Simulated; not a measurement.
# Where Ti_i (6-fold void) puts its levels in the gap of TiO2 (Pbcn), part 2 of 2

Charge states of Ti_i (6-fold void) in TiO2 (Pbcn), set against the band edges. Model: a cell of 96 host atoms with 1 Ti put in.

Place-levels on r2SCAN runs: charge-transition levels and formation energies with image-charge correction and potential alignment at the atomic sites; PAW set soft_1.

So far. Step 3 (place-levels, r2SCAN): Under r2SCAN the gap is 3.05 eV, (+4/+3) 2.62, (+3/+2) 2.69, (+2/+1) 2.93, (+1/0) 3.09 (outside the gap) eV.

**4. The same at the relaxations' own k-points**

The relaxations' own energies give the levels at their sampling, for comparison.

Contents of levels.relax_mesh.yaml:

```yaml
host:
  run: host.relax.run
  levels_from: { run: edges.relax.run }
states: [q0.relax.run, qp1_M1.relax.run, qp2.relax.run, qp3_M1.relax.run, qp4.relax.run, q0_M2.relax.run, qp2_M2.relax.run]
chemical_potentials:
  Ti:
    energy: -2504.373567
    dataset: <sha256 of the dataset>
```

The run is started by

```
dft place-levels levels.relax_mesh.yaml -- --threads 32 --pin off --max-ram 56524MiB --backend cuda --max-vram 78GiB
```

What it wrote:

```text
(+4/+3) 2.621 eV above the valence edge, 0.425 eV under the conduction edge
(+3/+2) 2.702 eV above the valence edge, 0.344 eV under the conduction edge
(+2/+1) 2.937 eV above the valence edge, 0.109 eV under the conduction edge
(+1/0) 3.086 eV above the valence edge, in the conduction band
formation energy of charge +4: -12.300 eV with the Fermi level at the valence edge
formation energy of charge +3: -9.680 eV with the Fermi level at the valence edge
formation energy of charge +2: -6.978 eV with the Fermi level at the valence edge
formation energy of charge +1: -4.041 eV with the Fermi level at the valence edge
formation energy of charge 0: -0.955 eV with the Fermi level at the valence edge
  edges by r2scan of host.levels_from (edges.relax.run), its mesh sampled to repeats of 27.28 Å (the valence edge +0.137 eV and the conduction edge -0.074 eV from those of the host's own run), gap 3.046 eV; the host is sampled to repeats of 13.36 Å
[... the lines on each state left out ...]
```

Wall time 0.27 s (32 threads of Arm Neoverse V2, shared host).

Levels between neighbouring charges, in eV above the valence top:

|  | gap (eV) | (+4/+3) | (+3/+2) | (+2/+1) | (+1/0) |
| --- | --- | --- | --- | --- | --- |
| one point at (¼, ¼, ¼) | 3.05 | 2.62 | 2.70 | 2.94 | 3.09 |
| a 2×2×2 shifted mesh | 3.05 | 2.62 | 2.69 | 2.93 | 3.09 |

Going from one point at (¼, ¼, ¼) to a 2×2×2 shifted mesh moves the levels that carry no band-filling term by up to 0.01 eV and formation energies against the elements by up to 0.01 eV.

**5. Placing the levels, PBEsol**

PBEsol on the same structure is run to see how far the result rests on the functional, though not on the errors that semilocal functionals share; the sampling changes too, to one point at (¼, ¼, ¼), so differences hold both changes.

Contents of qp1_M1.pbesol/input.yaml:

```yaml
crystal:
  checkpoint: "../qp1_M1.relax.run"
  host: checkpoint
total_charge: 1
basis:
  ecutwfc: 420
  xc_grid: 2
hamiltonian:
  xc: pbesol
  pseudopotentials: { kind: paw, paw: { folder: soft_1 }, xc_functional: pbe }
kpoints:
  mp_grid: { grid: [1, 1, 1], shift: [0.25, 0.25, 0.25] }
magnetization:
  spin_polarized: true
  initial_magnetization: 1
  spin_locking: { lock_magnetization: hard }
scf:
  occupations: { method: fermi_dirac, width: 0.01 }
  max_iter: 100
output:
  forces: true
  eigenvalues: true
  charged_corrections:
    epsilon: [8.12, 6.56, 7.66]
    static_epsilon: [96.87, 32.6, 88.34]
    defect_position: [0.0, 0.308589, 0.375]
  eigenstates: { localisation: true }
  populations: true
  efg: {}
checkpoint:
  write: "../qp1_M1.pbesol.run"
  compress: false
  write_wavefunctions: false
  write_every: 100000
```

Elapsed: 6.2 s, on 1 × NVIDIA GB200 with 32 threads; peak memory 2.2 GiB; 71 s of CPU time.

Contents of levels.pbesol.yaml:

```yaml
host:
  run: host.pbesol.run
  levels_from: { run: edges.pbesol.run }
states: [q0.pbesol.run, qp1_M1.pbesol.run, qp2.pbesol.run, qp3_M1.pbesol.run, qp4.pbesol.run, q0_M2.pbesol.run, qp2_M2.pbesol.run]
geometry_from:
  q0.pbesol.run: q0.relax.run
  qp1_M1.pbesol.run: qp1_M1.relax.run
  qp2.pbesol.run: qp2.relax.run
  qp3_M1.pbesol.run: qp3_M1.relax.run
  qp4.pbesol.run: qp4.relax.run
  q0_M2.pbesol.run: q0_M2.relax.run
  qp2_M2.pbesol.run: qp2_M2.relax.run
  host.pbesol.run: host.relax.run
chemical_potentials:
  Ti:
    energy: -2473.899945
    dataset: <sha256 of the dataset>
```

The run is started by

```
dft place-levels levels.pbesol.yaml -- --threads 32 --pin off --max-ram 56524MiB --backend cuda --max-vram 78GiB
```

What it wrote:

```text
(+4/+3) 2.329 eV above the valence edge, 0.309 eV under the conduction edge; not on the lower envelope
[...]
(+2/+1) 2.631 eV above the valence edge, 0.008 eV under the conduction edge
(+1/0) 2.638 eV above the valence edge (+2.698 eV without the band-filling correction), 0.000 eV under the conduction edge
[...]
formation energy of charge +4: -11.253 eV with the Fermi level at the valence edge
formation energy of charge +3: -8.924 eV with the Fermi level at the valence edge
formation energy of charge +2: -6.622 eV with the Fermi level at the valence edge
formation energy of charge +1: -3.991 eV with the Fermi level at the valence edge
formation energy of charge 0: -1.353 eV with the Fermi level at the valence edge
  edges by pbesol of host.levels_from (edges.pbesol.run), its mesh sampled to repeats of 27.28 Å (the valence edge +0.136 eV and the conduction edge -0.097 eV from those of the host's own run), gap 2.638 eV; the host is sampled to repeats of 13.36 Å
[... the lines on each state left out ...]
```

It took 0.48 s on 32 threads.

Under PBEsol the gap is 2.64 eV, (+4/+3) 2.33, (+3/+2) 2.30, (+2/+1) 2.63, (+1/0) 2.64 (with band filling) eV; the steps are inverted, so the lowest state changes at (+4/+2) 2.32 eV.

**6. The ladder**

Levels between neighbouring charges, in eV above each run's own valence top:

|  | gap (eV) | (+4/+3) | (+3/+2) | (+2/+1) | (+1/0) | GPU time a state at this stage (restarts are quicker than cold starts) |
| --- | --- | --- | --- | --- | --- | --- |
| r2SCAN, 2×2×2 shifted mesh | 3.05 | 2.62 | 2.69 | 2.93 | 3.09 | 9.4 s |
| PBEsol on r2SCAN structures, (¼, ¼, ¼) | 2.64 | 2.33 | 2.30 | 2.63 | 2.64 | 4.7 s |

**7. Results**

```yaml
gap_of_the_host: 3.05 eV (r2SCAN)
level_plus_4_plus_3: 2.62 eV above the valence top
level_plus_3_plus_2: 2.69 eV above the valence top
level_plus_2_plus_1: 2.93 eV above the valence top
level_plus_1_over_0: 3.09 eV above the valence top, past the conduction bottom
lowest_of_the_charges_placed_just_above_the_valence_top_0p02_ev: +4
lowest_of_the_charges_placed_just_below_the_conduction_bottom_0p02_ev: +1
lowest_formation_energy_at_mid_gap_of_the_charges_run_elemental_references: -6.20 eV
```

What this shows: Of the charges placed (0, +1, +2, +3 and +4), the lowest changes at 2.62 eV (+4/+3), 2.69 eV (+3/+2) and 2.93 eV (+2/+1) above the valence top, in a gap of 3.05 eV. (+2/+1) lies nearer to a band edge than the share of the finite-size correction in it (0.30 eV), and that correction holds for a localised charge alone. (+2/+1) and (+1/0) lie 0.12 and 0.05 eV from a band edge, less than the doubt on such levels. Charges above +4 and below 0 were not placed, so these runs say nothing of levels that involve them. States placed: +4 at 0 μB; +3 at 1 μB; +2 at 0 μB and 2 μB; +1 at 1 μB; 0 at 2 μB and 0 μB. Other spin states or structures, where not listed, weren't placed. The lowest formation energy (elemental references) is negative across the gap, so the defect would form by itself: these chemical potentials lie beyond what competing compounds allow, or the host is unstable against it. Going from one point at (¼, ¼, ¼) to a 2×2×2 shifted mesh moves the levels that carry no band-filling term by up to 0.01 eV and formation energies against the elements by up to 0.01 eV. Limits: r2SCAN makes the gap too small and tends to spread out bound carriers; where a gas molecule sets a chemical potential or the host's formation energy, its binding is uncorrected.

[Logs are printed without paths, hosts, clocks, repeated set-up lines and the standing remarks that a program may print on its own settings, such as how far it seeks lower states.]

[Hosts, paths, dates, database ids (printed as entryN), source tags and the programs' standing remarks are cut or masked in the printed files.]

[Where a table of states has a column of steps, it counts the stored structures, which are thinned; the runs took as many ionic steps or more.]

[A defect's name tells the site on which it was built; relaxed atoms can leave that site.]

[For some hosts the program warned that the k-mesh of the response run may be too coarse for force constants and the static dielectric constant; such warnings are not shown here.]
